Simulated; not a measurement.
## CaO (Lime, Fm-3m) under uniaxial strain along [001]

Aim: how do the optical modes of CaO (Lime, Fm-3m) shift and split under this strain?

Main program and level: unnamed code; DFT LDA, scalar-relativistic, plane waves, PAW; PAW set soft_1.

**1. The structure**

It takes space group Fm-3m (No. 225, cubic). The conventional cell has a = 4.813 Å, b = 4.813 Å, c = 4.813 Å, α = 90.00°, β = 90.00°, γ = 90.00°. Nearest to O lie 6 Ca at 2.41 Å. Ca has 6 O at 2.41 Å nearest. Farther neighbours and most contacts between anions are not listed.

**2. Bringing the structure to rest**

Harmonic phonons are second derivatives at a point where the forces vanish, and they are wanted at zero stress, so atoms and cell are relaxed first.

input.yaml

```yaml
crystal:
  lattice:
    - [0.0, 2.4065, 2.4065]
    - [2.4065, 0.0, 2.4065]
    - [2.4065, 2.4065, 0.0]
  atoms:
    - { symbol: O, position: [0.5, 0.5, 0.5] }
    - { symbol: Ca, position: [0.0, 0.0, 0.0] }
kpoints:
  mp_grid: { grid: [8, 8, 8] }
hamiltonian:
  xc: lda
  pseudopotentials: { kind: paw, paw: { folder: soft_1 }, xc_functional: pbe }
scf:
  occupations: { method: gaussian, width: 0.02 }
output:
  forces: true
  stress: true
  eigenvalues: true
relax:
  adjacent_minimum: "off"
  f_tol: 0.005
  max_steps: 80
  cell: { stress_tol: 0.05 }
```

Launch:

```console
> dft run input.yaml --threads 4 --pin off --max-ram 10240MiB --backend cpu --events-out ev --progress --plain --runs-dir out
```

Numbers of over 12 decimals in the logs are rounded to 6 here.

What it wrote:

```text
Engine: dft, x86_64-unknown-linux-gnu
Pseudopotentials: kind: paw
Pseudopotential: O, paw, valence charge 6, recommended cutoff 420 eV (normal), soft_1/O.paw
Pseudopotential: Ca, paw, valence charge 10, recommended cutoff 420 eV (normal), soft_1/Ca.paw
Functional definition: SPW92
  exchange = slater_x
  correlation = pw_c
Crystal: 2 atoms, lattice volume = 27.873 Å³
Basis set: ecut = 420 eV, 537 PW (Γ)
Bands: 12, of which v1, the nominal top of the filled ones, is band 8 counted from 1 (7 counted from 0)
Symmetry: 48 space group operations
Space group: Fm-3m (ITA 225), of the structure as read, at distance tolerance 3.0e-5 Å
k-points: 29 of 512
Non-local potential: O, projectors of the file, l = 0: 2, l = 1: 2, l = 2: 1
Non-local potential: Ca, projectors of the file, l = 0: 3, l = 1: 2, l = 2: 2
PAW form: soft (Blöchl's): semilocal exchange-correlation on the pseudo side does not see the compensation charge
PAW frozen core: O, regenerated for the run's functional, and the local potential with it (the file was generated under x = pbe(κ = 0.804, μ = 0.219515), c = pbe(β = 0.066725))
PAW frozen core: Ca, regenerated for the run's functional, and the local potential with it (the file was generated under x = pbe(κ = 0.804, μ = 0.219515), c = pbe(β = 0.066725))
PAW one-centre angular grid: O, 110 points (default); XC on 64 Gauss nodes
PAW one-centre angular grid: Ca, 110 points (default); XC on 64 Gauss nodes
Initial density: superposition of atomic densities (chi_scale 0.1, normalization cell, long waves kept (reshape's long-wave potential 0.00 eV rms))
Initial wavefunctions: pseudopotential atomic-orbital guess
Functional: x = slater, c = lda
SCF iter   1: F=—  HF=-2332.394860 eV  |F-HF|=—  |Δ(HF+E_count)|=         —  Δρ=1.15e-1  dr2=3.36e0  ethr=3.10e-3  ⟨swp⟩=7.2  Hψ=2448  notcnv=0
preconditioner: auto → none  [insulator: Δε(μ)=1.763 eV  Ē_g=17.369 eV  σ=0.020 eV  W_gap=1.00  n_scr=8 (ndim 8)  ℏωp=26.3 eV  f_vac=0.000  D(μ)=0.00/eV (n_scr^D=0)  ε∞_Penn≈3.3]
SCF iter   2: F=—  HF=-2331.595629 eV  |F-HF|=—  |Δ(HF+E_count)|=   7.99e-1  Δρ=2.03e-2  dr2=1.05e-1  ethr=3.10e-3  ⟨swp⟩=2.8  Hψ=962  notcnv=0
SCF iter   3: F=—  HF=-2331.597726 eV  |F-HF|=—  |Δ(HF+E_count)|=   2.10e-3  Δρ=9.25e-3  dr2=1.98e-2  ethr=6.59e-4  ⟨swp⟩=2.1  Hψ=466  notcnv=0
SCF iter   4: F=—  HF=-2331.603962 eV  |F-HF|=—  |Δ(HF+E_count)|=   6.24e-3  Δρ=7.47e-4  dr2=1.51e-4  ethr=1.24e-4  ⟨swp⟩=2.6  Hψ=551  notcnv=0
SCF iter   5: F=—  HF=-2331.603935 eV  |F-HF|=—  |Δ(HF+E_count)|=   2.72e-5  Δρ=1.42e-4  dr2=4.99e-6  ethr=9.42e-7  ⟨swp⟩=2.1  Hψ=666  notcnv=0
SCF iter   6: F=—  HF=-2331.603935 eV  |F-HF|=—  |Δ(HF+E_count)|=   6.08e-7  Δρ=3.46e-5  dr2=3.15e-7  ethr=3.12e-8  ⟨swp⟩=2.0  Hψ=435  notcnv=0
SCF iter   7: F=-2331.603935 eV  HF=-2331.603935 eV  |F-HF|=1.44e-8  |Δ(HF+E_count)|=   6.88e-8  Δρ=7.20e-6  dr2=1.57e-8  ethr=6.25e-10  ⟨swp⟩=4.8  Hψ=1470  notcnv=0
SCF 1 converged in 7 iterations: F = -2331.603935 eV  dr2 = 1.57e-8
  greatest PAW one-centre occupation: 0.996 electrons in one spin orbital (limit 2), on the Ca atom at site 1 (counted from 0), in its partial waves of l = 0
relax step   1: F+E_penalty+E_count = -2331.60393523 eV  Δ(F+E_penalty+E_count) = +0.000e0 eV  max|allowed force component| = 4.444e-29 eV/Å  Δτ_max = 0.0000 Å  P = -7.418 GPa  Ω = 27.873 Å³  (7 SCF iters, dr2 threshold 1.00e-7 eV, accepted)
Crystal: 2 atoms, lattice volume = 25.711 Å³
Basis set: ecut = 420 eV, 531 PW (Γ)
Initial density: handed on by an earlier stage of this run
Initial wavefunctions: those handed on with the density
iter 1 solved again at ethr=2.12e-5 eV; its pass at ethr=3.10e-3 eV (dr2=3.39e-3 eV) is discarded
SCF iter   1: F=—  HF=-2331.650133 eV  |F-HF|=—  |Δ(HF+E_count)|=         —  Δρ=4.23e-3  dr2=3.38e-3  ethr=2.12e-5  ⟨swp⟩=1.2  Hψ=2552  notcnv=0
preconditioner: auto → none  [insulator: Δε(μ)=3.435 eV  Ē_g=18.198 eV  σ=0.020 eV  W_gap=1.00  n_scr=8 (ndim 8)  ℏωp=27.4 eV  f_vac=0.000  D(μ)=0.00/eV (n_scr^D=0)  ε∞_Penn≈3.3]
SCF iter   2: F=—  HF=-2331.649264 eV  |F-HF|=—  |Δ(HF+E_count)|=   8.69e-4  Δρ=1.56e-3  dr2=5.34e-4  ethr=2.11e-5  ⟨swp⟩=2.9  Hψ=684  notcnv=0
SCF iter   3: F=—  HF=-2331.649317 eV  |F-HF|=—  |Δ(HF+E_count)|=   5.39e-5  Δρ=1.59e-3  dr2=4.87e-4  ethr=3.34e-6  ⟨swp⟩=2.7  Hψ=638  notcnv=0
SCF iter   4: F=—  HF=-2331.649233 eV  |F-HF|=—  |Δ(HF+E_count)|=   8.48e-5  Δρ=3.18e-4  dr2=1.31e-5  ethr=3.04e-6  ⟨swp⟩=2.0  Hψ=445  notcnv=0
SCF iter   5: F=—  HF=-2331.649236 eV  |F-HF|=—  |Δ(HF+E_count)|=   3.77e-6  Δρ=3.61e-5  dr2=1.25e-7  ethr=1.25e-9  ⟨swp⟩=3.0  Hψ=1382  notcnv=0
SCF iter   6: F=-2331.649236 eV  HF=-2331.649236 eV  |F-HF|=1.77e-10  |Δ(HF+E_count)|=   5.68e-8  Δρ=1.70e-6  dr2=3.43e-10  ethr=7.79e-10  ⟨swp⟩=2.4  Hψ=1101  notcnv=0
SCF 2 converged in 6 iterations: F = -2331.649236 eV  dr2 = 3.43e-10
relax step   2: F+E_penalty+E_count = -2331.64923646 eV  Δ(F+E_penalty+E_count) = -4.530e-2 eV  max|allowed force component| = 2.695e-30 eV/Å  Δτ_max = 0.0000 Å  P = +2.123 GPa  Ω = 25.711 Å³  energy of the carried Pulay correction = +5.052e-3 eV  (6 SCF iters, dr2 threshold 2.00e-7 eV, accepted)
Crystal: 2 atoms, lattice volume = 26.163 Å³
iter 1 solved again at ethr=1.43e-6 eV; its pass at ethr=3.10e-3 eV (dr2=2.29e-4 eV) is discarded
SCF iter   1: F=—  HF=-2331.650837 eV  |F-HF|=—  |Δ(HF+E_count)|=         —  Δρ=1.03e-3  dr2=2.01e-4  ethr=1.43e-6  ⟨swp⟩=1.7  Hψ=2494  notcnv=0
preconditioner: auto → none  [insulator: Δε(μ)=3.448 eV  Ē_g=18.123 eV  σ=0.020 eV  W_gap=1.00  n_scr=8 (ndim 8)  ℏωp=27.2 eV  f_vac=0.000  D(μ)=0.00/eV (n_scr^D=0)  ε∞_Penn≈3.2]
SCF iter   2: F=—  HF=-2331.650793 eV  |F-HF|=—  |Δ(HF+E_count)|=   4.44e-5  Δρ=4.22e-4  dr2=4.54e-5  ethr=1.26e-6  ⟨swp⟩=2.8  Hψ=636  notcnv=0
SCF iter   3: F=—  HF=-2331.650789 eV  |F-HF|=—  |Δ(HF+E_count)|=   3.19e-6  Δρ=4.00e-4  dr2=3.09e-5  ethr=2.84e-7  ⟨swp⟩=2.1  Hψ=458  notcnv=0
SCF iter   4: F=—  HF=-2331.650784 eV  |F-HF|=—  |Δ(HF+E_count)|=   4.98e-6  Δρ=7.62e-5  dr2=7.38e-7  ethr=1.93e-7  ⟨swp⟩=2.0  Hψ=435  notcnv=0
SCF iter   5: F=-2331.650785 eV  HF=-2331.650785 eV  |F-HF|=7.68e-10  |Δ(HF+E_count)|=   1.92e-7  Δρ=7.87e-6  dr2=5.32e-9  ethr=1.25e-9  ⟨swp⟩=5.0  Hψ=1614  notcnv=0
SCF 3 converged in 5 iterations: F = -2331.650785 eV  dr2 = 5.32e-9
relax step   3: F+E_penalty+E_count = -2331.65078455 eV  Δ(F+E_penalty+E_count) = -1.548e-3 eV  max|allowed force component| = 7.198e-30 eV/Å  Δτ_max = 0.0000 Å  P = -0.217 GPa  Ω = 26.163 Å³  energy of the carried Pulay correction = +3.964e-3 eV  (5 SCF iters, dr2 threshold 2.00e-7 eV, accepted)
[...]
relax step   4: F+E_penalty+E_count = -2331.65091616 eV  Δ(F+E_penalty+E_count) = -1.316e-4 eV  max|allowed force component| = 5.719e-30 eV/Å  Δτ_max = 0.0000 Å  P = -0.005 GPa  Ω = 26.120 Å³  energy of the carried Pulay correction = +4.066e-3 eV  (4 SCF iters, dr2 threshold 1.18e-7 eV, accepted)
[...]
relax step   5: F+E_penalty+E_count = -2331.64799576 eV  Δ(F+E_penalty+E_count) = +2.920e-3 eV  max|allowed force component| = 6.804e-30 eV/Å  Δτ_max = 0.0000 Å  P = -0.211 GPa  Ω = 26.120 Å³  stress off target by 2.11e-1 GPa  SCF on the basis re-selected at this cell (its energy is not comparable with the rows above)  (7 SCF iters)
[...]
relax step   6: F+E_penalty+E_count = -2331.64812393 eV  Δ(F+E_penalty+E_count) = -1.282e-4 eV  max|allowed force component| = 1.072e-29 eV/Å  Δτ_max = 0.0000 Å  P = +0.001 GPa  Ω = 26.078 Å³  energy of the carried Pulay correction = +1.005e-4 eV  (4 SCF iters, dr2 threshold 1.11e-7 eV, accepted)
iter 1 solved again at ethr=1.74e-6 eV; its pass at ethr=3.10e-3 eV (dr2=2.78e-4 eV) is discarded
SCF iter   1: F=—  HF=-2331.648078 eV  |F-HF|=—  |Δ(HF+E_count)|=         —  Δρ=8.52e-6  dr2=1.05e-8  ethr=1.74e-6  ⟨swp⟩=2.3  Hψ=3245  notcnv=0
eigensolver tolerance schedule: the retry pair's looser diagonalisation over-reported the residual by 26600.45 of it (diagonalisation noise at an unbounded share of the residual, at the tolerance the schedule requests for it); recorded, not acted on — ethr = c·dr2/N_el stays at c = 1.0e-1
SCF iter   2: F=—  HF=-2331.648079 eV  |F-HF|=—  |Δ(HF+E_count)|=   5.76e-7  Δρ=8.62e-6  dr2=1.68e-8  ethr=6.54e-11  ⟨swp⟩=3.0  Hψ=680  notcnv=0
SCF iter   3: F=—  HF=-2331.648079 eV  |F-HF|=—  |Δ(HF+E_count)|=   3.27e-9  Δρ=2.85e-6  dr2=9.15e-10  ethr=6.54e-11  ⟨swp⟩=2.0  Hψ=439  notcnv=0
SCF iter   4: F=—  HF=-2331.648079 eV  |F-HF|=—  |Δ(HF+E_count)|=  3.22e-10  Δρ=1.67e-6  dr2=6.28e-10  ethr=5.72e-12  ⟨swp⟩=2.0  Hψ=570  notcnv=0
SCF iter   5: F=—  HF=-2331.648079 eV  |F-HF|=—  |Δ(HF+E_count)|=  1.56e-10  Δρ=7.96e-7  dr2=1.43e-10  ethr=3.92e-12  ⟨swp⟩=1.9  Hψ=495  notcnv=0
SCF iter   6: F=-2331.648079 eV  HF=-2331.648079 eV  |F-HF|=4.55e-13  |Δ(HF+E_count)|=  4.18e-11  Δρ=7.00e-8  dr2=9.71e-13  ethr=1.00e-12  ⟨swp⟩=3.4  Hψ=1445  notcnv=0
SCF 7 converged in 6 iterations: F = -2331.648079 eV  dr2 = 9.71e-13
relax step   7: F+E_penalty+E_count = -2331.64807873 eV  Δ(F+E_penalty+E_count) = +4.520e-5 eV  max|allowed force component| = 7.067e-30 eV/Å  Δτ_max = 0.0000 Å  P = -0.003 GPa  Ω = 26.078 Å³  stress off target by 2.75e-3 GPa  SCF on the basis re-selected at this cell (its energy is not comparable with the rows above)  (6 SCF iters)
basis re-selected at this cell: Δ(F+E_penalty+E_count) = +4.520e-5 eV, ΔP = -0.004 GPa vs the last step (what re-selecting the basis moved, of the pressure what is left beyond the Pulay correction that the steps carried, after the strain that the cell walked since its last selection, with what the two solves' SCF thresholds leave and, on support functions, any second-order correction that the steps lacked; it is no m [...]
SCF converged after 6 iterations
Free energy (F): -2331.648079 eV
Harris-Foulkes:  -2331.648079 eV  (|F-HF|=4.55e-13)
Internal energy: -2331.648079 eV  (E = F + TS)
E sigma→0 (E₀):  -2331.648079 eV
Fermi energy:    9.732088 eV
--- Per-component energies (eV) ---
  E_band       = -91.442280
  E_kinetic    = 425.273868
  E_local      = -860.332087  (includes V_loc(G=0)·N_el)
  E_nonlocal   = 147.946586
  E_hartree    = 282.393565
  E_xc         = -198.969510
  E_vxc        = -251.549526  (∫ρ·V_xc dr)
  E_paw        = -974.639263  (= ΣΔE_a)
  E_vpaw       = -117.569034  (= ΣTr[D̂ρ^β])
  E_aug_tail   = 0.000787  (compensation charges beyond the density's cutoff)
  E_ewald      = -1153.702112
  E_core_change = 0.380088  (= ΣΔE_core)
  E_smearing   = -0.000000  (= −TS)
  E_closure    = -0.000000  (closes the sum)
  Σ components = -2331.648079   (vs F -2331.648079, Δ=0.00e0)
--- Forces (eV/Å), atoms counted from 1 ---
  atom   1  O      0.00000000    -0.00000000     0.00000000
  atom   2  Ca     0.00000000     0.00000000     0.00000000
  max |Σ_I F_I| component: 1.43e-29 eV/Å
--- Stress (GPa, compression-positive) ---
       -0.002748      -0.000000      -0.000000
       -0.000000      -0.002748      -0.000000
       -0.000000      -0.000000      -0.002748
  P = ⅓ Tr σ = -0.0027 GPa (-0.027 kbar)
--- Band table (eV; the first three rows and the last of 29) ---
  k-point 0: bands = [... 4 lower, -7.3202, 8.0078, 8.0078, 8.0078, 13.0990, 14.2775, 14.2775, 14.2775]
  k-point 1: bands = [... 4 lower, -7.0142, 7.4393, 7.7681, 7.7681, 13.7918, 14.2416, 14.5682, 14.5682]
  k-point 2: bands = [... 4 lower, -6.4388, 6.3622, 7.2602, 7.2602, 14.3292, 15.2787, 15.3343, 15.3343]
  k-point 28: bands = [... 4 lower, -6.5413, 6.5980, 6.9379, 6.9379, 14.3960, 14.3960, 16.8291, 17.9781]
--- Relaxed structure (5 steps of the walk, 5 accepted, 2 SCFs on fresh bases) ---
  F+E_penalty+E_count = -2331.64807873 eV   max|allowed force component| = 7.067e-30 eV/Å   (the final SCF, on the basis selected at the relaxed cell)
  cell:  # Å, volume = 26.0779 Å³
    - [0, 2.353681, 2.353681]
    - [2.353681, 0, 2.353681]
    - [2.353681, 2.353681, 0]
  atoms:
    - { symbol: O, position: [0.5, 0.5, 0.5] }
    - { symbol: Ca, position: [0, 0, 0] }
```

Run time: 8 s. Hardware: 4 threads of Intel Xeon at 2.50GHz (Skylake/Cascade Lake), shared host; peak memory 0.3 GiB.

Relaxation path:

```
step  energy less that of the first step (eV)  largest force component (eV/Å)  pressure (GPa)  volume (Å³)
   1                                   0.0000                          0.0000           -7.42        27.87
   2                                  -0.0453                          0.0000            2.12        25.71
   3                                  -0.0468                          0.0000           -0.22        26.16
   4                                  -0.0470                          0.0000           -0.01        26.12
  5*                                  -0.0441                          0.0000           -0.21        26.12
   6                                  -0.0442                          0.0000            0.00        26.08
  7*                                  -0.0441                          0.0000            0.00        26.08
```

Relaxation steps marked * repeat the geometry before them on a plane-wave basis chosen anew for their cell, so energy and pressure can jump there.

The run keeps the 48 symmetry operations that it works with, so distortions that break them were not tested.

```
conventional cell, symmetrised  before  after  change
                         a (Å)   4.813  4.707  -2.2 %
                         b (Å)   4.813  4.707  -2.2 %
                         c (Å)   4.813  4.707  -2.2 %
              volume (Å³/atom)   13.94  13.04  -6.4 %
```

The relaxed structure:

```cif
data_structure
_symmetry_space_group_name_H-M 'P 1'
_symmetry_Int_Tables_number 1
_cell_length_a 3.3286
_cell_length_b 3.3286
_cell_length_c 3.3286
_cell_angle_alpha 60.000
_cell_angle_beta 60.000
_cell_angle_gamma 60.000
_cell_volume 26.08
loop_
_atom_site_label
_atom_site_type_symbol
_atom_site_fract_x
_atom_site_fract_y
_atom_site_fract_z
_atom_site_occupancy
O1 O 0.50000 0.50000 0.50000 1
Ca2 Ca 0.00000 0.00000 0.00000 1
```

This step gave:

| Item | Value |
| --- | --- |
| pressure | -0.002748 GPa |
| gap on the k-mesh | 3.449 eV |
| volume per atom | 13.04 Å³ |

In this step the volume went from 13.94 to 13.04 Å³/atom.

**3. Tight relaxation**

Phonons need small forces and stress, so the relaxation is finished with tight tolerances on 8×8×8 k points.

input.yaml, the sections that differ from step 2:

```yaml
crystal:
  lattice:
    - [0.0, 2.3536805521, 2.3536805521]
    - [2.3536805521, 0.0, 2.3536805521]
    - [2.3536805521, 2.3536805521, 0.0]
  atoms:
    - { symbol: O, position: [0.5, 0.5, 0.5] }
    - { symbol: Ca, position: [0.0, 0.0, 0.0] }
scf:
  occupations: { method: fixed }
output:
  forces: true
  stress: true
  eigenvalues: true
  write_density: true
  write_potential: true
  elf: true
  volumetric_format: npy
relax:
  adjacent_minimum: "off"
  f_tol: 0.001
  max_steps: 60
  cell: { stress_tol: 0.01 }
# kpoints, hamiltonian: as in step 2
```

What it wrote:

```text
[...]
Crystal: 2 atoms, lattice volume = 26.078 Å³
Basis set: ecut = 420 eV, 531 PW (Γ)
Bands: 12, of which v1, the nominal top of the filled ones, is band 8 counted from 1 (7 counted from 0)
Symmetry: 48 space group operations
[...]
k-points: 29 of 512
[...]
k-point 28: bands = [... 4 lower, -6.5413, 6.5980, 6.9379, 6.9379, 14.3960, 14.3960, 16.8291, 17.9781]
--- Relaxed structure (1 steps of the walk, 1 accepted, 1 SCFs on fresh bases) ---
[...]
cell:  # Å, volume = 26.0779 Å³
    - [0.0, 2.3536805521, 2.3536805521]
    - [2.3536805521, 0.0, 2.3536805521]
    - [2.3536805521, 2.3536805521, 0.0]
  atoms:
    - { symbol: O, position: [0.5, 0.5, 0.5] }
    - { symbol: Ca, position: [0.0, 0.0, 0.0] }
[key lines of the parts left out:]
SCF converged after 6 iterations
Free energy (F): -2331.648079 eV
Fermi energy:    8.007814 eV
P = ⅓ Tr σ = -0.0028 GPa (-0.028 kbar)
```

Run time: 3.1 s. Hardware: 4 threads; peak memory 0.3 GiB.

Little changed from the start: no atom moved by 0.005 Å and no cell edge by 0.1 %.

Numbers from this step:

- pressure: -0.002753 GPa

ELF in the ac plane of the conventional cell at fractional y = 0.000, with atoms of O and Ca within 0.2 Å of it. It is the smooth field of the valence electrons, not physical close to the nuclei.

Values, 13 rows by 14 columns, each cell a mean:
```
0.81 0.84 0.64 0.15 0.49 0.79 0.68 0.60 0.78 0.72 0.23 0.35 0.80 0.83
0.79 0.70 0.35 0.09 0.39 0.71 0.77 0.78 0.76 0.59 0.17 0.17 0.57 0.76
0.32 0.22 0.08 0.05 0.17 0.33 0.39 0.40 0.36 0.25 0.08 0.05 0.16 0.28
0.39 0.35 0.25 0.09 0.05 0.14 0.26 0.31 0.22 0.09 0.05 0.15 0.30 0.37
0.77 0.75 0.59 0.18 0.15 0.55 0.76 0.78 0.68 0.35 0.09 0.38 0.70 0.77
0.60 0.77 0.71 0.23 0.33 0.80 0.83 0.81 0.84 0.63 0.16 0.49 0.80 0.71
0.45 0.74 0.73 0.24 0.40 0.82 0.81 0.78 0.84 0.69 0.18 0.51 0.80 0.59
0.75 0.80 0.67 0.20 0.27 0.72 0.83 0.84 0.82 0.52 0.12 0.45 0.78 0.77
0.66 0.61 0.44 0.13 0.09 0.34 0.55 0.60 0.46 0.18 0.06 0.29 0.56 0.64
0.22 0.18 0.11 0.05 0.07 0.14 0.20 0.21 0.17 0.11 0.06 0.08 0.15 0.20
0.58 0.45 0.18 0.06 0.27 0.54 0.63 0.64 0.59 0.44 0.14 0.07 0.31 0.53
0.83 0.80 0.51 0.12 0.44 0.78 0.78 0.75 0.79 0.67 0.21 0.25 0.72 0.84
0.78 0.84 0.69 0.18 0.50 0.80 0.60 0.45 0.74 0.73 0.24 0.40 0.82 0.81
```
Columns run along a (4.7 Å), rows up along c (4.7 Å), edges of the conventional cell, whose origin can differ from the input's. Atoms in or near the plane, at fractional coordinates: O at (0.50, 0.00), O at (0.00, 0.50), Ca at (0.00, 0.00), Ca at (0.50, 0.50).

Valence density in the ac plane of the conventional cell at fractional y = 0.000, with atoms of O and Ca within 0.2 Å of it. It is the smooth field of the valence electrons, not physical close to the nuclei.

Ten even steps from '0' (0.1 e/Å³) to '9' (7.6 e/Å³), each cell a mean:
```
74100267300026
31000012100012
00000000000000
00000000000000
21000123100001
73000267410015
94100378510027
42000145300013
00000011000000
00000000000000
10000000000001
53000134200014
85100279410037
```
Columns run along a (4.7 Å), rows up along c (4.7 Å), edges of the conventional cell, whose origin can differ from the input's. Atoms in or near the plane, at fractional coordinates: O at (0.50, 0.00), O at (0.00, 0.50), Ca at (0.00, 0.00), Ca at (0.50, 0.50).

Electrostatic potential energy in the ac plane of the conventional cell at fractional y = 0.000, with atoms of O and Ca within 0.2 Å of it. With pseudopotentials it is smooth inside the atoms' cores, unlike the true potential.

Ten even steps from '0' (-58 eV) to '9' (12 eV), each cell a mean:
```
02699743599840
46899977899975
88999999999998
99999988899999
78999754689997
35998410269974
24898300169963
56998621479985
99999876789999
99999999999999
67999999999987
24799855799862
01699632489840
```
Columns run along a (4.7 Å; values clipped at the 3rd and 97th percentile), rows up along c (4.7 Å), edges of the conventional cell, whose origin can differ from the input's. Atoms in or near the plane, at fractional coordinates: O at (0.50, 0.00), O at (0.00, 0.50), Ca at (0.00, 0.00), Ca at (0.50, 0.50).

The forces vanish by symmetry and the pressure is -0.003 GPa, within the tolerances set. The cell now holds 13.04 Å³/atom.

(Part 1 of 3 ends here.)

[Logs are printed without paths, hosts, clocks, repeated set-up lines and the standing remarks that a program may print on its own settings, such as how far it seeks lower states.]

[Hosts, paths, dates, database ids (printed as entryN), source tags and the programs' standing remarks are cut or masked in the printed files.]
